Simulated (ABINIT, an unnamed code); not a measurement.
# Cu2O (Cuprite): one GW calculation in two programs, part 2 of 2

Wanted: a cross-check of GW on Cu2O (Cuprite) between programs and kinds of potentials.

ABINIT 10.8.3 and the unnamed code; LDA and many-body steps on it, plane waves. Known limits of the many-body steps: not at the basis limit; d shell near the gap, gap tends to lie low; coarse k mesh.

So far. Step 4 (ABINIT, norm-conserving, Godby-Needs plasmon pole): The gap on the mesh goes from 0.51 eV to 1.34 eV, a correction of +0.83 eV. Step 5 (unnamed code, norm-conserving, Godby-Needs plasmon pole): Against G0W0 in ABINIT (4×4×4 mesh, 128 bands, screening to 114.3 eV, Godby-Needs plasmon pole), the gap moves by +0.010 eV.

The database entry behind the starting cell differs from later determinations by our own check (0.1 to 0.3 % short, probably kX units), so it need not match the best structure at ambient conditions.

In doubt: one-shot GW on d or f shells is unsure (step 6), so the values of those runs are not to be relied on; a PseudoDojo file used here is known to give poor structures and forces (steps 5, 7), which bears on pressures, cells, forces and phonons.

### Step 6. The unnamed code, PAW, contour deformation

This step: G0W0 on LDA, plane waves, PAW.

input.yaml

```yaml
crystal:
  lattice:
    - [4.26, 0.0, 0.0]
    - [0.0, 4.26, 0.0]
    - [0.0, 0.0, 4.26]
  atoms:
    - { symbol: Cu, position: [0.25, 0.25, 0.25] }
    - { symbol: Cu, position: [0.25, 0.75, 0.75] }
    - { symbol: Cu, position: [0.75, 0.75, 0.25] }
    - { symbol: Cu, position: [0.75, 0.25, 0.75] }
    - { symbol: O, position: [0.0, 0.0, 0.0] }
    - { symbol: O, position: [0.5, 0.5, 0.5] }
kpoints:
  mp_grid: { grid: [4, 4, 4] }
hamiltonian:
  xc: lda
scf:
  occupations: { method: fixed }
gw:
  n_empty_bands: 84
  ecut_chi: 114.29
  qp_bands: [v2, c2]
  qp_kpoints: [[0.0, 0.0, 0.0]]
  screening: { model: contour_deformation }
```

Run with:

```console
dft run input.yaml --threads 4 --pin off --max-ram 14745MiB --backend cpu --events-out ev --progress --plain --runs-dir out
```

Numbers of over 12 decimals in the logs are rounded to 6 here.

What it wrote:

```text
[...]
Crystal: 6 atoms, lattice volume = 77.309 Å³
Basis set: ecut = 420 eV, 1503 PW (Γ)
Bands: 53, of which v1, the nominal top of the filled ones, is band 44 counted from 1 (43 counted from 0)
Symmetry: 48 space group operations
[...]
k-points: 10 of 64
[...]
SCF iter   1: F=—  HF=-27330.521978 eV  |F-HF|=—  |Δ(HF+E_count)|=         —  Δρ=2.32e-2  dr2=2.48e-1  ethr=1.77e-3  ⟨swp⟩=4.8  Hψ=1717  notcnv=0  defer=61
[...]
SCF iter   8: F=-27330.460432 eV  HF=-27330.460432 eV  |F-HF|=3.13e-9  |Δ(HF+E_count)|=   6.67e-8  Δρ=3.90e-6  dr2=1.09e-8  ethr=1.14e-10  ⟨swp⟩=8.2  Hψ=1678  notcnv=0
SCF 1 converged in 8 iterations: F = -27330.460432 eV  dr2 = 1.09e-8
[...]
NSCF: frozen V_eff on 10 k-points
G₀W₀ screening: q 1/10
[... further progress lines ...]
SCF converged after 8 iterations
Free energy (F): -27330.460432 eV
[...]
Internal energy: -27330.460432 eV  (E = F + TS)
E sigma→0 (E₀):  -27330.460432 eV
Fermi energy:    10.541235 eV
[...]
--- Band table (eV; the first three rows and the last of 10) ---
  k-point 0: bands = [... 40 lower, 8.9894, 10.5412, 10.5412, 10.5412, 11.0787, 11.7399, 11.7399, 18.3858, ... 5 higher]
  k-point 1: bands = [... 40 lower, 8.9992, 9.1719, 10.3877, 10.3877, 11.6062, 12.6618, 13.1196, 17.4903, ... 5 higher]
  k-point 2: bands = [... 40 lower, 9.3586, 9.3586, 10.1325, 10.1325, 12.7987, 12.7987, 14.7433, 14.7433, ... 5 higher]
  k-point 9: bands = [... 40 lower, 9.5258, 9.9741, 9.9741, 9.9741, 12.9559, 12.9559, 12.9559, 15.3829, ... 5 higher]
--- G₀W₀: contour deformation, 8 samples at zero and on the imaginary axis and 1 off it, 64 q-points, 84 empty bands' worth ---
[...]
0    43     10.5412   -41.0392     6.4793   -34.7248  0.6574    10.7052    10.7061  root
     0    44     10.5412   -41.0392     6.4793   -34.7248  0.6574    10.7052    10.7061  root
     0    45     11.0787   -31.0390    -1.4090   -33.4256  0.6751    12.0909    12.0563  root
     0    46     11.7399    -6.9296    -3.3903   -10.8428  0.7689    12.2733    12.2627  root
```

Run time: 18 s. Hardware: 4 threads of Arm Neoverse V2, shared host; peak memory 0.44 GiB; 70 s of CPU time.

Numbers from this step:

| Quantity | Value |
| --- | --- |
| G0W0 gap on the points computed | 1.350 eV |
| starting gap on the mesh | 0.5375 eV |
| Z at the valence top | 0.6574 |
| Z at the conduction bottom | 0.6751 |
| k of the valence top | 0, 0, 0 |
| k of the conduction bottom | 0, 0, 0 |
| gap by the linearised equation | 1.386 eV |

Against G0W0 in ABINIT (4×4×4 mesh, 128 bands, screening to 114.3 eV, Godby-Needs plasmon pole), the gap moves by +0.008 eV.

### Step 7. The unnamed code, norm-conserving, contour deformation

This step: G0W0 on LDA, plane waves, norm-conserving pseudopotentials.

input.yaml: that of step 6 with these lines changed.

```diff
@@ -16,2 +16,3 @@
   xc: lda
+  pseudopotentials: { kind: nc, accuracy: standard }
 scf:
@@ -24 +25,4 @@
   screening: { model: contour_deformation }
+  pair_densities: pseudo
+basis:
+  ecutwfc: 1034.03
```

What it wrote:

```text
[...]
Crystal: 6 atoms, lattice volume = 77.309 Å³
Basis set: ecut = 1034.03 eV, 5743 PW (Γ)
Bands: 53, of which v1, the nominal top of the filled ones, is band 44 counted from 1 (43 counted from 0)
Symmetry: 48 space group operations
[...]
k-points: 10 of 64
[...]
k-point 9: bands = [... 40 lower, 9.8792, 10.3825, 10.3825, 10.3825, 13.3155, 13.3155, 13.3155, 15.7352, ... 5 higher]
[...]
0    43     10.9243   -35.4511     6.0960   -29.2852  0.6652    10.8543    10.8545  root
     0    44     10.9243   -35.4511     6.0960   -29.2852  0.6652    10.8543    10.8545  root
     0    45     11.4324   -25.6301    -1.5757   -27.9428  0.6821    12.1858    12.1694  root
     0    46     12.1124    -6.5222    -3.3811   -10.4036  0.7684    12.6223    12.6126  root
[key lines of the parts left out:]
SCF converged after 9 iterations
Free energy (F): -21517.840001 eV
Fermi energy:    10.924317 eV
```

It took 20 s on 4 threads; peak memory 0.7 GiB; 79 s of CPU time.

Numbers from this step:

```
G0W0 gap on the points computed : 1.315 eV
starting gap on the mesh        : 0.5080 eV
k of the valence top            : 0, 0, 0
k of the conduction bottom      : 0, 0, 0
gap by the linearised equation  : 1.331 eV
```

Against G0W0 in the unnamed code (4×4×4 mesh, 128 bands, screening to 114.29 eV, contour deformation), the gap moves by −0.035 eV.

### Step 8. Side by side

Times are wall times on the hardware named with each run, good to a factor of about two. A run's time includes the screening step that it read.

```
                                              run   mesh  bands  screening cutoff (eV)  DFT gap (eV)  gap on the mesh (eV)  direct (eV)  ε∞ used     time
ABINIT, norm-conserving, Godby-Needs plasmon pole  4×4×4    128                  114.3         0.508                 1.342        1.342    11.43        -
unnamed code, norm-conserving, Godby-Needs plasmon pole  4×4×4    128                 114.29         0.508                 1.352            -    11.49     16 s
                unnamed, PAW, contour deformation  4×4×4    128                 114.29         0.538                 1.350            -    11.39     18 s
    unnamed, norm-conserving, contour deformation  4×4×4    128                 114.29         0.508                 1.315            -    11.49     20 s
```

### Step 9. Summary of results

* ABINIT, norm-conserving, Godby-Needs plasmon pole: 1.342 eV
* the unnamed code, norm-conserving, Godby-Needs plasmon pole: 1.352 eV
* the unnamed code, PAW, contour deformation: 1.350 eV
* the unnamed code, norm-conserving, contour deformation: 1.315 eV
* known limits: not at the basis limit; d shell near the gap, gap tends to lie low; coarse k mesh

unnamed code, norm-conserving, Godby-Needs plasmon pole lies +0.010 eV from ABINIT, norm-conserving, Godby-Needs plasmon pole; the starts differ by +0.000 eV and the shifts by +0.010 eV. The unnamed code, PAW, contour deformation lies +0.008 eV from ABINIT, norm-conserving, Godby-Needs plasmon pole; the starts differ by +0.029 eV and the shifts by −0.021 eV. The unnamed code solves the quasiparticle equation for its root while ABINIT linearises it; linearised, the unnamed code gives 1.386 eV, +0.044 eV from ABINIT. The unnamed code, norm-conserving, contour deformation lies −0.027 eV from ABINIT, norm-conserving, Godby-Needs plasmon pole; the starts differ by +0.000 eV and the shifts by −0.027 eV. The unnamed code solves the quasiparticle equation for its root while ABINIT linearises it; linearised, the unnamed code gives 1.332 eV, −0.010 eV from ABINIT. Rows with PAW differ in potentials and in the treatment of core-valence exchange; only pairs with norm-conserving files and the same frequency model test the programs themselves. The unnamed code builds its density on the GW mesh itself and its time holds the whole chain; ABINIT read a density from a denser mesh. Bands and cutoff are finite, so the gap is not at the basis limit. The miss can reach some tenths of an eV and take either sign; the mesh is an error of its own. In the G0W0 runs levels were corrected at 1 k point alone, so a gap called «on the mesh» is the least over those, and an edge elsewhere would be missed. The 4×4×4 mesh is coarse for this cell (its supercell is 17 Å along the shortest edge). The RPA ε∞ on it, from the LDA start, is 11.49; such meshes misread the long-range screening, most where the gap is narrow. A d shell, filled or nearly so, lies near the gap. One-shot GW converges very slowly in bands there, not always from below, and on a semilocal start the gap tends to come out low; starts rich in exact exchange can overshoot instead.

[Paths, hosts, dates, memory and timing lines, banners, echoed tables and standing remarks are left out of the program output.]

[Logs are printed without paths, hosts, clocks, repeated set-up lines and the standing remarks that a program may print on its own settings, such as how far it seeks lower states.]

[Runs of the session that timed out or met a known fault of the program may be left out.]

[Hosts, paths, dates, database ids (printed as entryN), source tags and the programs' standing remarks are cut or masked in the printed files.]

[G0W0 gaps are taken among the corrected bands and points alone; a level outside them can change the order at an edge.]

[Where the unnamed code stands beside ABINIT at settings called matched, ABINIT's density can come from a denser mesh and the files from another edition; pairs whose starting gaps differed by over 0.03 eV were left out, so agreement reads better than it is.]
